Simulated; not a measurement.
# ZnS: band edges against volume

How do the gap and the masses of ZnS follow its volume? The cell was relaxed beforehand at this level; its volume lies 0.7 % under that of the starting entry.

Main program and level: unnamed code; DFT r2SCAN, scalar-relativistic, plane waves, PAW; PAW set soft_1.

The database entry behind the starting cell differs from later determinations by our own check (about 0.1 % short), so it need not match the best structure at ambient conditions.

### Step 1. Set-up

Symmetry: F-43m, No. 216, cubic system. Conventional cell: a = 5.391 Å, b = 5.391 Å, c = 5.391 Å, α = 90.00°, β = 90.00°, γ = 90.00°. Zn has 4 S at 2.33 Å nearest. S has 4 Zn at 2.33 Å nearest. Farther neighbours and most contacts between anions are not listed.

### Step 2. Tighter thresholds

The runs that follow take small differences, which need a base closer to rest than an ordinary relaxation gives.

File input.yaml:

```yaml
crystal:
  lattice:
    - [0.0, 2.695386903, 2.695386903]
    - [2.695386903, 0.0, 2.695386903]
    - [2.695386903, 2.695386903, 0.0]
  atoms:
    - { symbol: Zn, position: [0.75, 0.75, 0.75] }
    - { symbol: S, position: [0.0, 0.0, 0.0] }
kpoints:
  mp_grid: { grid: [6, 6, 6] }
hamiltonian:
  xc: r2scan
  pseudopotentials: { kind: paw, paw: { folder: soft_1 } }
scf:
  occupations: { method: fixed }
output:
  forces: true
  stress: true
  eigenvalues: true
relax:
  adjacent_minimum: "off"
  f_tol: 0.001
  max_steps: 60
  cell: { stress_tol: 0.01 }
```

Launch:

```bash
$ dft run input.yaml --threads 4 --pin off --max-ram 9216MiB --backend cpu --events-out ev --progress --plain --runs-dir out
```

Numbers of over 12 decimals in the logs are rounded to 6 here.

The log of the run:

```text
Engine: dft, aarch64-unknown-linux-gnu
Pseudopotentials: kind: paw
Pseudopotential: Zn, paw, valence charge 12, recommended cutoff 500 eV (meta_gga), soft_1/Zn.paw
Pseudopotential: S, paw, valence charge 6, recommended cutoff 500 eV (meta_gga), soft_1/S.paw
Functional definition: r2SCAN
  parameter k0 = 0.174
  parameter k1 = 0.065
  parameter a1 = 4.9479
[...]
--- Relaxed structure (1 steps of the walk, 1 accepted, 1 SCFs on fresh bases) ---
  F+E_penalty+E_count = -4233.44967367 eV   max|allowed force component| = 1.665e-16 eV/Å   (the final SCF, on the basis selected at the relaxed cell)
  cell:  # Å, volume = 39.1646 Å³
    - [0.0, 2.695386903, 2.695386903]
    - [2.695386903, 0.0, 2.695386903]
    - [2.695386903, 2.695386903, 0.0]
  atoms:
    - { symbol: Zn, position: [0.750000, 0.750000, 0.750000] }
    - { symbol: S, position: [0.0, 0.0, 0.0] }
[key lines of the parts left out:]
SCF converged after 7 iterations
Free energy (F): -4233.449674 eV
Fermi energy:    5.589126 eV
P = ⅓ Tr σ = 0.0002 GPa (0.002 kbar)
```

The job ended after 1.6 s (4 threads of Arm Neoverse V2, shared host; peak memory 0.45 GiB).

Little changed from the start: no atom moved by 0.005 Å and no cell edge by 0.1 %.

Numbers from this step:

```yaml
free_energy: -4233.4497 eV
pressure: 1.93e-4 GPa
energy_per_atom: -2116.7248 eV
volume_per_atom: 19.58 Å³/atom
vbm_k: 0, 0, 0
cbm_k: 0, 0, 0
gap_on_the_ground_state_mesh: 2.695 eV
direct_gap_on_the_ground_state_mesh: 2.695 eV
```

### Step 3. Cell, V/V0 = 1

A self-consistent run at this geometry gives its density, potential and energy.

The unstrained member of the series.

input.yaml, the sections that differ from step 2:

```yaml
scf:
  occupations: { method: gaussian, width: 0.02 }
# crystal, kpoints, hamiltonian, output: as in step 2
# relax: removed
```

The log of the run:

```text
[...]
Crystal: 2 atoms, lattice volume = 39.165 Å³
Basis set: ecut = 500 eV, 965 PW (Γ), exchange–correlation on 120×120×120 points (64 copies of the dense FFT grid, shifted against one another)
Bands: 13, of which v1, the nominal top of the filled ones, is band 9 counted from 1 (8 counted from 0)
Symmetry: 24 space group operations
[...]
--- Band table (eV; the first three rows and the last of 16) ---
  k-point 0: bands = [... 5 lower, -0.3971, 5.5892, 5.5892, 5.5892, 8.2844, 12.4480, 12.4480, 12.4480]
  k-point 1: bands = [... 5 lower, -0.3988, 3.9136, 5.3347, 5.3347, 9.3643, 12.4388, 12.8637, 12.8637]
  k-point 2: bands = [... 5 lower, -0.3848, 1.6158, 4.8895, 4.8895, 9.5489, 13.0858, 13.0858, 13.9845]
  k-point 15: bands = [... 5 lower, -0.0345, 0.9207, 2.8688, 2.8908, 10.7666, 11.4151, 15.1652, 15.2039]
[key lines of the parts left out:]
SCF converged after 7 iterations
Free energy (F): -4233.449674 eV
Fermi energy:    6.936885 eV
P = ⅓ Tr σ = 0.0001 GPa (0.001 kbar)
```

Run time: 0.81 s. Hardware: 4 threads; peak memory 0.43 GiB; 2.5 s of CPU time.

The pressure is 0.00 GPa.

The run ends at a pressure of 0.00 GPa.

### Step 4. Band edges, V/V0 = 1

The curvature is taken from levels at small steps around each extremum, in 13 directions and at two step lengths.

input.yaml, the sections that differ from step 3:

```yaml
scf:
  occupations: { method: gaussian, width: 0.01 }
  n_extra_bands: 8
output:
  eigenvalues: true
  eigenstates:
    kpoints:
      - [0.0, 0.0, 0.0]
      - [0.0, 0.003431873, 0.003431873]
      - [0.003431873, 0.0, 0.003431873]
      - [0.003431873, 0.003431873, 0.0]
      - [0.002426701, 0.002426701, 0.004853402]
      - [-0.002426701, 0.002426701, 0.0]
      - [0.002426701, 0.004853402, 0.002426701]
      - [-0.002426701, 0.0, 0.002426701]
      [... 98 more points cut here ...]
checkpoint:
  read: start.run
  write: ck
  compress: false
  write_wavefunctions: false
  write_every: 100000
# crystal, kpoints, hamiltonian: as in step 3
```

The log of the run:

```text
[...]
Crystal: 2 atoms, lattice volume = 39.165 Å³
Basis set: ecut = 500 eV, 965 PW (Γ), exchange–correlation on 120×120×120 points (64 copies of the dense FFT grid, shifted against one another)
Bands: 17, of which v1, the nominal top of the filled ones, is band 9 counted from 1 (8 counted from 0)
Symmetry: 24 space group operations
[...]
k-points: 16 of 216 (time reversal used)
[...]
--- Band table (eV; the first three rows and the last of 16) ---
  k-point 0: bands = [... 5 lower, -0.3973, 5.5891, 5.5891, 5.5891, 8.2843, 12.4480, 12.4480, 12.4480, ... 4 higher]
  k-point 1: bands = [... 5 lower, -0.3990, 3.9135, 5.3347, 5.3347, 9.3642, 12.4388, 12.8636, 12.8636, ... 4 higher]
  k-point 2: bands = [... 5 lower, -0.3850, 1.6157, 4.8894, 4.8894, 9.5489, 13.0857, 13.0857, 13.9845, ... 4 higher]
  k-point 15: bands = [... 5 lower, -0.0347, 0.9206, 2.8688, 2.8907, 10.7666, 11.4150, 15.1651, 15.2039, ... 4 higher]
[key lines of the parts left out:]
SCF converged after 2 iterations
Free energy (F): -4233.449674 eV
Fermi energy:    6.936759 eV
```

Elapsed: 2.3 s, on 4 threads; peak memory 0.4 GiB.

Principal masses from central differences at 0.008 and 0.03 1/Å; none where several bands meet, where no mass tensor could be fitted or where the gap at the point is too small for a parabola. Band extrema:

```tsv
band	point	k1	k2	k3	valleys in the zone	degeneracy	E - E_VBM (eV)	direct gap there (eV)	m1 (m_e)	m2 (m_e)	m3 (m_e)	DOS mass of one valley (m_e)	conductivity mass (m_e)	non-parabolicity (1/eV)
conduction	Γ	0	0	0	1	1	2.695	2.695	0.193	0.193	0.193	0.193	0.193	-
valence	Γ	0	0	0	1	3	0	2.695	-	-	-	-	-	-
```

The gap is 2.695 eV. Spin–orbit coupling, left out, would remix the top valence bands.

### Step 5. Cell, V/V0 = 0.98

The volume is imposed; shape and ions relax where symmetry leaves them free.

The cell differs from the one that the last finished run ended in (a 3.812 → 3.786 Å, b 3.812 → 3.786 Å, c 3.812 → 3.786 Å).

input.yaml, the sections that differ from step 4:

```yaml
crystal:
  lattice:
    - [0.0, 2.6772965129, 2.6772965129]
    - [2.6772965129, 0.0, 2.6772965129]
    - [2.6772965129, 2.6772965129, 0.0]
  atoms:
    - { symbol: Zn, position: [0.75, 0.75, 0.75] }
    - { symbol: S, position: [0.0, 0.0, 0.0] }
scf:
  occupations: { method: gaussian, width: 0.02 }
output:
  forces: true
  stress: true
  eigenvalues: true
# kpoints, hamiltonian: as in step 4
# checkpoint: removed
```

The log of the run:

```text
[...]
Crystal: 2 atoms, lattice volume = 38.381 Å³
Basis set: ecut = 500 eV, 941 PW (Γ), exchange–correlation on 120×120×120 points (64 copies of the dense FFT grid, shifted against one another)
Bands: 13, of which v1, the nominal top of the filled ones, is band 9 counted from 1 (8 counted from 0)
Symmetry: 24 space group operations
[...]
--- Band table (eV; the first three rows and the last of 16) ---
  k-point 0: bands = [... 5 lower, -0.1862, 5.8580, 5.8580, 5.8580, 8.6465, 12.6976, 12.6976, 12.6976]
  k-point 1: bands = [... 5 lower, -0.1881, 4.1567, 5.5941, 5.5941, 9.7170, 12.7206, 13.1237, 13.1237]
  k-point 2: bands = [... 5 lower, -0.1734, 1.8104, 5.1338, 5.1338, 9.8644, 13.3447, 13.3447, 14.3320]
  k-point 15: bands = [... 5 lower, 0.1938, 1.0923, 3.0405, 3.0791, 11.0170, 11.7232, 15.4823, 15.5293]
[key lines of the parts left out:]
SCF converged after 7 iterations
Free energy (F): -4233.445709 eV
Fermi energy:    7.252347 eV
P = ⅓ Tr σ = 1.6483 GPa (16.483 kbar)
```

It took 0.81 s on 4 threads; peak memory 0.43 GiB.

The pressure is 1.65 GPa.

The run ends at a pressure of 1.65 GPa.

### Step 6. Band edges, V/V0 = 0.98

input.yaml, the sections that differ from step 5:

```yaml
scf:
  occupations: { method: gaussian, width: 0.01 }
  n_extra_bands: 8
output:
  eigenvalues: true
  eigenstates:
    kpoints:
      - [0.0, 0.0, 0.0]
      - [0.0, 0.00340884, 0.00340884]
      - [0.00340884, 0.0, 0.00340884]
      - [0.00340884, 0.00340884, 0.0]
      - [0.002410414, 0.002410414, 0.004820827]
      - [-0.002410414, 0.002410414, 0.0]
      - [0.002410414, 0.004820827, 0.002410414]
      - [-0.002410414, 0.0, 0.002410414]
      [... 98 more points cut here ...]
checkpoint:
  read: start.run
  write: ck
  compress: false
  write_wavefunctions: false
  write_every: 100000
# crystal, kpoints, hamiltonian: as in step 5
```

The log of the run:

```text
[...]
Crystal: 2 atoms, lattice volume = 38.381 Å³
Basis set: ecut = 500 eV, 941 PW (Γ), exchange–correlation on 120×120×120 points (64 copies of the dense FFT grid, shifted against one another)
Bands: 17, of which v1, the nominal top of the filled ones, is band 9 counted from 1 (8 counted from 0)
Symmetry: 24 space group operations
[...]
k-points: 16 of 216 (time reversal used)
[...]
--- Band table (eV; the first three rows and the last of 16) ---
  k-point 0: bands = [... 5 lower, -0.1864, 5.8579, 5.8579, 5.8579, 8.6465, 12.6976, 12.6976, 12.6976, ... 4 higher]
  k-point 1: bands = [... 5 lower, -0.1883, 4.1566, 5.5940, 5.5940, 9.7169, 12.7206, 13.1236, 13.1236, ... 4 higher]
  k-point 2: bands = [... 5 lower, -0.1735, 1.8103, 5.1337, 5.1337, 9.8643, 13.3447, 13.3447, 14.3320, ... 4 higher]
  k-point 15: bands = [... 5 lower, 0.1936, 1.0922, 3.0404, 3.0790, 11.0170, 11.7231, 15.4823, 15.5293, ... 4 higher]
[key lines of the parts left out:]
SCF converged after 2 iterations
Free energy (F): -4233.445709 eV
Fermi energy:    7.252221 eV
```

Wall time 2.3 s (4 threads); peak memory 0.4 GiB.

Principal masses from central differences at 0.008 and 0.03 1/Å; none where several bands meet, where no mass tensor could be fitted or where the gap at the point is too small for a parabola. Band extrema:

```tsv
band	point	k1	k2	k3	valleys in the zone	degeneracy	E - E_VBM (eV)	direct gap there (eV)	m1 (m_e)	m2 (m_e)	m3 (m_e)	DOS mass of one valley (m_e)	conductivity mass (m_e)	non-parabolicity (1/eV)
conduction	Γ	0	0	0	1	1	2.788	2.788	0.196	0.196	0.196	0.196	0.196	-
valence	Γ	0	0	0	1	3	0	2.788	-	-	-	-	-	-
```

The gap is 2.788 eV, +93 meV against the first member of the series.

### Step 7. Cell, V/V0 = 1.02

The cell differs from the one that the last finished run ended in (a 3.786 → 3.837 Å, b 3.786 → 3.837 Å, c 3.786 → 3.837 Å).

input.yaml, the sections that differ from step 6:

```yaml
crystal:
  lattice:
    - [0.0, 2.7132376676, 2.7132376676]
    - [2.7132376676, 0.0, 2.7132376676]
    - [2.7132376676, 2.7132376676, 0.0]
  atoms:
    - { symbol: Zn, position: [0.75, 0.75, 0.75] }
    - { symbol: S, position: [0.0, 0.0, 0.0] }
scf:
  occupations: { method: gaussian, width: 0.02 }
output:
  forces: true
  stress: true
  eigenvalues: true
# kpoints, hamiltonian: as in step 6
# checkpoint: removed
```

The log of the run:

```text
[...]
Crystal: 2 atoms, lattice volume = 39.948 Å³
Basis set: ecut = 500 eV, 965 PW (Γ), exchange–correlation on 120×120×120 points (64 copies of the dense FFT grid, shifted against one another)
Bands: 13, of which v1, the nominal top of the filled ones, is band 9 counted from 1 (8 counted from 0)
Symmetry: 24 space group operations
[...]
--- Band table (eV; the first three rows and the last of 16) ---
  k-point 0: bands = [... 5 lower, -0.6019, 5.3319, 5.3319, 5.3319, 7.9364, 12.2072, 12.2072, 12.2072]
  k-point 1: bands = [... 5 lower, -0.6035, 3.6807, 5.0863, 5.0863, 9.0243, 12.1683, 12.6129, 12.6129]
  k-point 2: bands = [... 5 lower, -0.5903, 1.4302, 4.6555, 4.6555, 9.2443, 12.8359, 12.8359, 13.6500]
  k-point 15: bands = [... 5 lower, -0.2558, 0.7571, 2.7040, 2.7107, 10.5259, 11.1155, 14.8611, 14.8892]
[key lines of the parts left out:]
SCF converged after 7 iterations
Free energy (F): -4233.445944 eV
Fermi energy:    6.634229 eV
P = ⅓ Tr σ = -1.4826 GPa (-14.826 kbar)
```

It took 0.81 s on 4 threads; peak memory 0.43 GiB.

The pressure is -1.48 GPa.

The run ends at a pressure of -1.48 GPa.

### Step 8. Band edges, V/V0 = 1.02

input.yaml, the sections that differ from step 7:

```yaml
scf:
  occupations: { method: gaussian, width: 0.01 }
  n_extra_bands: 8
output:
  eigenvalues: true
  eigenstates:
    kpoints:
      - [0.0, 0.0, 0.0]
      - [0.0, 0.003454601, 0.003454601]
      - [0.003454601, 0.0, 0.003454601]
      - [0.003454601, 0.003454601, 0.0]
      - [0.002442772, 0.002442772, 0.004885544]
      - [-0.002442772, 0.002442772, 0.0]
      - [0.002442772, 0.004885544, 0.002442772]
      - [-0.002442772, 0.0, 0.002442772]
      [... 98 more points cut here ...]
checkpoint:
  read: start.run
  write: ck
  compress: false
  write_wavefunctions: false
  write_every: 100000
# crystal, kpoints, hamiltonian: as in step 7
```

The log of the run:

```text
[...]
Crystal: 2 atoms, lattice volume = 39.948 Å³
Basis set: ecut = 500 eV, 965 PW (Γ), exchange–correlation on 120×120×120 points (64 copies of the dense FFT grid, shifted against one another)
Bands: 17, of which v1, the nominal top of the filled ones, is band 9 counted from 1 (8 counted from 0)
Symmetry: 24 space group operations
[...]
k-points: 16 of 216 (time reversal used)
[...]
--- Band table (eV; the first three rows and the last of 16) ---
  k-point 0: bands = [... 5 lower, -0.6021, 5.3318, 5.3318, 5.3318, 7.9364, 12.2071, 12.2071, 12.2071, ... 4 higher]
  k-point 1: bands = [... 5 lower, -0.6037, 3.6806, 5.0862, 5.0862, 9.0243, 12.1683, 12.6129, 12.6129, ... 4 higher]
  k-point 2: bands = [... 5 lower, -0.5905, 1.4302, 4.6554, 4.6554, 9.2443, 12.8359, 12.8359, 13.6500, ... 4 higher]
  k-point 15: bands = [... 5 lower, -0.2561, 0.7570, 2.7040, 2.7107, 10.5259, 11.1155, 14.8611, 14.8891, ... 4 higher]
[key lines of the parts left out:]
SCF converged after 2 iterations
Free energy (F): -4233.445944 eV
Fermi energy:    6.634106 eV
```

Elapsed: 2.3 s, on 4 threads; peak memory 0.4 GiB; 8.5 s of CPU time.

Principal masses from central differences at 0.008 and 0.03 1/Å; none where several bands meet, where no mass tensor could be fitted or where the gap at the point is too small for a parabola. Band extrema:

```tsv
band	point	k1	k2	k3	valleys in the zone	degeneracy	E - E_VBM (eV)	direct gap there (eV)	m1 (m_e)	m2 (m_e)	m3 (m_e)	DOS mass of one valley (m_e)	conductivity mass (m_e)	non-parabolicity (1/eV)
conduction	Γ	0	0	0	1	1	2.605	2.605	0.19	0.19	0.19	0.19	0.19	-
valence	Γ	0	0	0	1	3	0	2.605	-	-	-	-	-	-
```

The gap is 2.605 eV, -91 meV against the first member of the series.

### Step 9. Cell, V/V0 = 0.96

The cell differs from the one that the last finished run ended in (a 3.837 → 3.760 Å, b 3.837 → 3.760 Å, c 3.837 → 3.760 Å).

input.yaml, the sections that differ from step 8:

```yaml
crystal:
  lattice:
    - [0.0, 2.6589582901, 2.6589582901]
    - [2.6589582901, 0.0, 2.6589582901]
    - [2.6589582901, 2.6589582901, 0.0]
  atoms:
    - { symbol: Zn, position: [0.75, 0.75, 0.75] }
    - { symbol: S, position: [0.0, 0.0, 0.0] }
scf:
  occupations: { method: gaussian, width: 0.02 }
output:
  forces: true
  stress: true
  eigenvalues: true
# kpoints, hamiltonian: as in step 8
# checkpoint: removed
```

The log of the run:

```text
[...]
Crystal: 2 atoms, lattice volume = 37.598 Å³
Basis set: ecut = 500 eV, 941 PW (Γ), exchange–correlation on 120×120×120 points (64 copies of the dense FFT grid, shifted against one another)
Bands: 13, of which v1, the nominal top of the filled ones, is band 9 counted from 1 (8 counted from 0)
Symmetry: 24 space group operations
[...]
P = ⅓ Tr σ = 3.4816 GPa (34.816 kbar)
--- Band table (eV; the first three rows and the last of 16) ---
  k-point 0: bands = [... 5 lower, 0.0308, 6.1389, 6.1389, 6.1389, 9.0236, 12.9565, 12.9565, 12.9565]
  k-point 1: bands = [... 5 lower, 0.0288, 4.4106, 5.8651, 5.8651, 10.0829, 13.0144, 13.3934, 13.3934]
  k-point 2: bands = [... 5 lower, 0.0443, 2.0146, 5.3889, 5.3889, 10.1913, 13.6134, 13.6134, 14.6932]
  k-point 15: bands = [... 5 lower, 0.4293, 1.2725, 3.2194, 3.2761, 11.2778, 12.0403, 15.8133, 15.8658]
[key lines of the parts left out:]
SCF converged after 7 iterations
Free energy (F): -4233.433250 eV
Fermi energy:    7.581355 eV
```

The job ended after 0.82 s (4 threads; peak memory 0.43 GiB; 2.5 s of CPU time).

The pressure is 3.48 GPa.

The run ends at a pressure of 3.48 GPa.

### Step 10. Band edges, V/V0 = 0.96

input.yaml, the sections that differ from step 9:

```yaml
scf:
  occupations: { method: gaussian, width: 0.01 }
  n_extra_bands: 8
output:
  eigenvalues: true
  eigenstates:
    kpoints:
      - [0.0, 0.0, 0.0]
      - [0.0, 0.003385491, 0.003385491]
      - [0.003385491, 0.0, 0.003385491]
      - [0.003385491, 0.003385491, 0.0]
      - [0.002393904, 0.002393904, 0.004787807]
      - [-0.002393904, 0.002393904, 0.0]
      - [0.002393904, 0.004787807, 0.002393904]
      - [-0.002393904, 0.0, 0.002393904]
      [... 98 more points cut here ...]
checkpoint:
  read: start.run
  write: ck
  compress: false
  write_wavefunctions: false
  write_every: 100000
# crystal, kpoints, hamiltonian: as in step 9
```

The log of the run:

```text
[...]
Crystal: 2 atoms, lattice volume = 37.598 Å³
Basis set: ecut = 500 eV, 941 PW (Γ), exchange–correlation on 120×120×120 points (64 copies of the dense FFT grid, shifted against one another)
Bands: 17, of which v1, the nominal top of the filled ones, is band 9 counted from 1 (8 counted from 0)
Symmetry: 24 space group operations
[...]
k-points: 16 of 216 (time reversal used)
[...]
--- Band table (eV; the first three rows and the last of 16) ---
  k-point 0: bands = [... 5 lower, 0.0307, 6.1388, 6.1388, 6.1388, 9.0236, 12.9565, 12.9565, 12.9565, ... 4 higher]
  k-point 1: bands = [... 5 lower, 0.0286, 4.4105, 5.8650, 5.8650, 10.0829, 13.0144, 13.3934, 13.3934, ... 4 higher]
  k-point 2: bands = [... 5 lower, 0.0442, 2.0145, 5.3888, 5.3888, 10.1913, 13.6133, 13.6133, 14.6932, ... 4 higher]
  k-point 15: bands = [... 5 lower, 0.4292, 1.2724, 3.2193, 3.2761, 11.2778, 12.0403, 15.8132, 15.8658, ... 4 higher]
[key lines of the parts left out:]
SCF converged after 2 iterations
Free energy (F): -4233.433250 eV
Fermi energy:    7.581230 eV
```

Elapsed: 2.3 s, on 4 threads; peak memory 0.4 GiB; 8.3 s of CPU time.

Principal masses from central differences at 0.008 and 0.03 1/Å; none where several bands meet, where no mass tensor could be fitted or where the gap at the point is too small for a parabola. Band extrema:

```tsv
band	point	k1	k2	k3	valleys in the zone	degeneracy	E - E_VBM (eV)	direct gap there (eV)	m1 (m_e)	m2 (m_e)	m3 (m_e)	DOS mass of one valley (m_e)	conductivity mass (m_e)	non-parabolicity (1/eV)
conduction	Γ	0	0	0	1	1	2.885	2.885	0.2	0.2	0.2	0.2	0.2	-
valence	Γ	0	0	0	1	3	0	2.885	-	-	-	-	-	-
```

The gap is 2.885 eV, +190 meV against the first member of the series.

(Part 1 of 3 ends here.)

[Launcher and loader lines and one remark on files are left out of these logs.]

[Logs are printed without paths, hosts, clocks, repeated set-up lines and the standing remarks that a program may print on its own settings, such as how far it seeks lower states.]

[Hosts, paths, dates, database ids (printed as entryN), source tags and the programs' standing remarks are cut or masked in the printed files.]
